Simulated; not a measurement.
# Li2O (Fm-3m): the host for defect calculations, part 4 of 4

Aim: the runs on the perfect crystal Li2O (Fm-3m) that a defect calculation needs first.

Plane-wave PAW DFPT, PBEsol; dielectric tensors, Born charges and zone-centre modes of the host; PAW set soft_1 (the session's first sound run).

So far. Step 2 (Dielectric tensors of the host): The electronic dielectric tensor is isotropic, 2.94. The static dielectric tensor is isotropic, 7.44.

**6. Defect free supercell at the zone centre**

Level of this step: plane-wave PAW DFT, PBEsol; single point of the defect-free host, a test of the k-point sampling; PAW set soft_1.

The supercell is run at the zone centre, to see how far that sampling misses the dense mesh.

System of this step: Li2O (Fm-3m). The cell holds 81 atoms: 54 Li and 27 O. Its edges and angles: a = 9.712 Å, b = 9.712 Å, c = 9.712 Å, α = 60.0°, β = 60.0°, γ = 60.0°.

The input, pristine.sampling_gamma/input.yaml:

```yaml
crystal:
  lattice:
    - [0.0, 6.8671892579, 6.8671892579]
    - [6.8671892579, 0.0, 6.8671892579]
    - [6.8671892579, 6.8671892579, 0.0]
  atoms:
    - { symbol: Li, position: [0.25, 0.25, 0.25] }
    - { symbol: Li, position: [0.0833333333, 0.0833333333, 0.0833333333] }
    - { symbol: O, position: [0.0, 0.0, 0.0] }
    - { symbol: Li, position: [0.25, 0.25, 0.5833333333] }
    - { symbol: Li, position: [0.0833333333, 0.0833333333, 0.4166666667] }
    - { symbol: O, position: [0.0, 0.0, 0.3333333333] }
    - { symbol: Li, position: [0.25, 0.25, 0.9166666667] }
    - { symbol: Li, position: [0.0833333333, 0.0833333333, 0.75] }
    - { symbol: O, position: [0.0, 0.0, 0.6666666667] }
    - { symbol: Li, position: [0.25, 0.5833333333, 0.25] }
    - { symbol: Li, position: [0.0833333333, 0.4166666667, 0.0833333333] }
    - { symbol: O, position: [0.0, 0.3333333333, 0.0] }
    - { symbol: Li, position: [0.25, 0.5833333333, 0.5833333333] }
    - { symbol: Li, position: [0.0833333333, 0.4166666667, 0.4166666667] }
    - { symbol: O, position: [0.0, 0.3333333333, 0.3333333333] }
    - { symbol: Li, position: [0.25, 0.5833333333, 0.9166666667] }
    - { symbol: Li, position: [0.0833333333, 0.4166666667, 0.75] }
    - { symbol: O, position: [0.0, 0.3333333333, 0.6666666667] }
    - { symbol: Li, position: [0.25, 0.9166666667, 0.25] }
    - { symbol: Li, position: [0.0833333333, 0.75, 0.0833333333] }
    - { symbol: O, position: [0.0, 0.6666666667, 0.0] }
    - { symbol: Li, position: [0.25, 0.9166666667, 0.5833333333] }
    - { symbol: Li, position: [0.0833333333, 0.75, 0.4166666667] }
    - { symbol: O, position: [0.0, 0.6666666667, 0.3333333333] }
    - { symbol: Li, position: [0.25, 0.9166666667, 0.9166666667] }
    - { symbol: Li, position: [0.0833333333, 0.75, 0.75] }
    - { symbol: O, position: [0.0, 0.6666666667, 0.6666666667] }
    - { symbol: Li, position: [0.5833333333, 0.25, 0.25] }
    - { symbol: Li, position: [0.4166666667, 0.0833333333, 0.0833333333] }
    - { symbol: O, position: [0.3333333333, 0.0, 0.0] }
    - { symbol: Li, position: [0.5833333333, 0.25, 0.5833333333] }
    - { symbol: Li, position: [0.4166666667, 0.0833333333, 0.4166666667] }
    - { symbol: O, position: [0.3333333333, 0.0, 0.3333333333] }
    - { symbol: Li, position: [0.5833333333, 0.25, 0.9166666667] }
    - { symbol: Li, position: [0.4166666667, 0.0833333333, 0.75] }
    - { symbol: O, position: [0.3333333333, 0.0, 0.6666666667] }
    - { symbol: Li, position: [0.5833333333, 0.5833333333, 0.25] }
    - { symbol: Li, position: [0.4166666667, 0.4166666667, 0.0833333333] }
    - { symbol: O, position: [0.3333333333, 0.3333333333, 0.0] }
    - { symbol: Li, position: [0.5833333333, 0.5833333333, 0.5833333333] }
    - { symbol: Li, position: [0.4166666667, 0.4166666667, 0.4166666667] }
    - { symbol: O, position: [0.3333333333, 0.3333333333, 0.3333333333] }
    - { symbol: Li, position: [0.5833333333, 0.5833333333, 0.9166666667] }
    - { symbol: Li, position: [0.4166666667, 0.4166666667, 0.75] }
    - { symbol: O, position: [0.3333333333, 0.3333333333, 0.6666666667] }
    - { symbol: Li, position: [0.5833333333, 0.9166666667, 0.25] }
    - { symbol: Li, position: [0.4166666667, 0.75, 0.0833333333] }
    - { symbol: O, position: [0.3333333333, 0.6666666667, 0.0] }
    - { symbol: Li, position: [0.5833333333, 0.9166666667, 0.5833333333] }
    - { symbol: Li, position: [0.4166666667, 0.75, 0.4166666667] }
    - { symbol: O, position: [0.3333333333, 0.6666666667, 0.3333333333] }
    - { symbol: Li, position: [0.5833333333, 0.9166666667, 0.9166666667] }
    - { symbol: Li, position: [0.4166666667, 0.75, 0.75] }
    - { symbol: O, position: [0.3333333333, 0.6666666667, 0.6666666667] }
    - { symbol: Li, position: [0.9166666667, 0.25, 0.25] }
    - { symbol: Li, position: [0.75, 0.0833333333, 0.0833333333] }
    - { symbol: O, position: [0.6666666667, 0.0, 0.0] }
    - { symbol: Li, position: [0.9166666667, 0.25, 0.5833333333] }
    - { symbol: Li, position: [0.75, 0.0833333333, 0.4166666667] }
    - { symbol: O, position: [0.6666666667, 0.0, 0.3333333333] }
    - { symbol: Li, position: [0.9166666667, 0.25, 0.9166666667] }
    - { symbol: Li, position: [0.75, 0.0833333333, 0.75] }
    - { symbol: O, position: [0.6666666667, 0.0, 0.6666666667] }
    - { symbol: Li, position: [0.9166666667, 0.5833333333, 0.25] }
    - { symbol: Li, position: [0.75, 0.4166666667, 0.0833333333] }
    - { symbol: O, position: [0.6666666667, 0.3333333333, 0.0] }
    - { symbol: Li, position: [0.9166666667, 0.5833333333, 0.5833333333] }
    - { symbol: Li, position: [0.75, 0.4166666667, 0.4166666667] }
    - { symbol: O, position: [0.6666666667, 0.3333333333, 0.3333333333] }
    - { symbol: Li, position: [0.9166666667, 0.5833333333, 0.9166666667] }
    - { symbol: Li, position: [0.75, 0.4166666667, 0.75] }
    - { symbol: O, position: [0.6666666667, 0.3333333333, 0.6666666667] }
    - { symbol: Li, position: [0.9166666667, 0.9166666667, 0.25] }
    - { symbol: Li, position: [0.75, 0.75, 0.0833333333] }
    - { symbol: O, position: [0.6666666667, 0.6666666667, 0.0] }
    - { symbol: Li, position: [0.9166666667, 0.9166666667, 0.5833333333] }
    - { symbol: Li, position: [0.75, 0.75, 0.4166666667] }
    - { symbol: O, position: [0.6666666667, 0.6666666667, 0.3333333333] }
    - { symbol: Li, position: [0.9166666667, 0.9166666667, 0.9166666667] }
    - { symbol: Li, position: [0.75, 0.75, 0.75] }
    - { symbol: O, position: [0.6666666667, 0.6666666667, 0.6666666667] }
basis:
  ecutwfc: 420
  xc_grid: 2
hamiltonian:
  xc: pbesol
  pseudopotentials: { kind: paw, paw: { folder: soft_1 }, xc_functional: pbe }
kpoints:
  mp_grid: { grid: [1, 1, 1] }
scf:
  occupations: { method: fermi_dirac, width: 0.01 }
  max_iter: 100
  lower_state_search: "off"
checkpoint:
  write: "../pristine.sampling_gamma.run"
  compress: false
  write_wavefunctions: false
  write_every: 100000
```

On the command line:

```bash
dft run input.yaml --threads 4 --pin off --max-ram 9420MiB --backend cpu --events-out ev --progress --plain --runs-dir out
```

Numbers of over 12 decimals in the logs are rounded to 6 here.

Log:

```text
[...]
Crystal: 81 atoms, lattice volume = 647.690 Å³
Basis set: ecut = 420 eV, 12627 PW (Γ), exchange–correlation on 144×144×144 points (8 copies of the dense FFT grid, shifted against one another)
Bands: 243, of which v1, the nominal top of the filled ones, is band 162 counted from 1 (161 counted from 0)
Symmetry: 1296 space group operations
[...]
k-points: 1
[...]
SCF iter   1: F=—  HF=-26184.662336 eV  |F-HF|=—  |Δ(HF+E_count)|=         —  Δρ=4.95e-2  dr2=1.02e1  ethr=3.10e-3  ⟨swp⟩=5.0  Hψ=946  notcnv=0  defer=26
[...]
SCF iter   4: F=—  HF=-26186.189761 eV  |F-HF|=—  |Δ(HF+E_count)|=   1.95e-2  Δρ=1.38e-3  dr2=8.17e-3  ethr=2.74e-5  ⟨swp⟩=2.0  Hψ=257  notcnv=0  defer=18
automatic band count: iteration 4 solves 187 bands in place of 243: the levels show a gap, and the empty bands left out lie too high to hold charge; the band table lists the bands solved (type scf.n_extra_bands for more)
SCF iter   5: F=—  HF=-26186.200660 eV  |F-HF|=—  |Δ(HF+E_count)|=   1.09e-2  Δρ=1.36e-4  dr2=6.82e-5  ethr=2.52e-6  ⟨swp⟩=2.0  Hψ=257  notcnv=0  defer=18
[...]
SCF iter   8: F=-26186.200960 eV  HF=-26186.200960 eV  |F-HF|=6.58e-10  |Δ(HF+E_count)|=   2.45e-8  Δρ=4.79e-7  dr2=6.88e-10  ethr=3.09e-11  ⟨swp⟩=2.0  Hψ=353  notcnv=0
SCF 1 converged in 8 iterations: F = -26186.200960 eV  dr2 = 6.88e-10
[...]
SCF converged after 8 iterations
Free energy (F): -26186.200960 eV
[...]
Internal energy: -26186.200960 eV  (E = F + TS)
E sigma→0 (E₀):  -26186.200960 eV
Fermi energy:    5.647124 eV
[...]
```

The job ended after 2.2 s (4 threads of Arm Neoverse V2, shared host; peak memory 0.82 GiB).

**7. Results**

```
electronic dielectric constant                                       : 2.94
static dielectric constant                                           : 7.44
gap on the k-mesh of the response run (PBEsol)                       : 4.99 eV
supercell relaxed in its symmetry less the displaced and relaxed one : 0.000 eV
energy an atom at the zone centre alone less that on the dense mesh  : 0.009 eV
```

**Reading.** Step 4: The energy fell by 0.929 eV from the randomly displaced start; the atoms end within 0.005 Å of the sites as typed, once the mean shift is taken out. The displaced cell ends within 0.01 eV of the symmetric one relaxed in its symmetry, so no lower structure shows in this supercell. The k-mesh can miss the band edges, so this gap is an upper bound at this level. All at zero temperature.

[Logs are printed without paths, hosts, clocks, repeated set-up lines and the standing remarks that a program may print on its own settings, such as how far it seeks lower states.]

[Hosts, paths, dates, database ids (printed as entryN), source tags and the programs' standing remarks are cut or masked in the printed files.]

[Runs of the host that timed out are not shown.]

[For some hosts the program warned that the k-mesh of the response run may be too coarse for force constants and the static dielectric constant; such warnings are not always shown.]
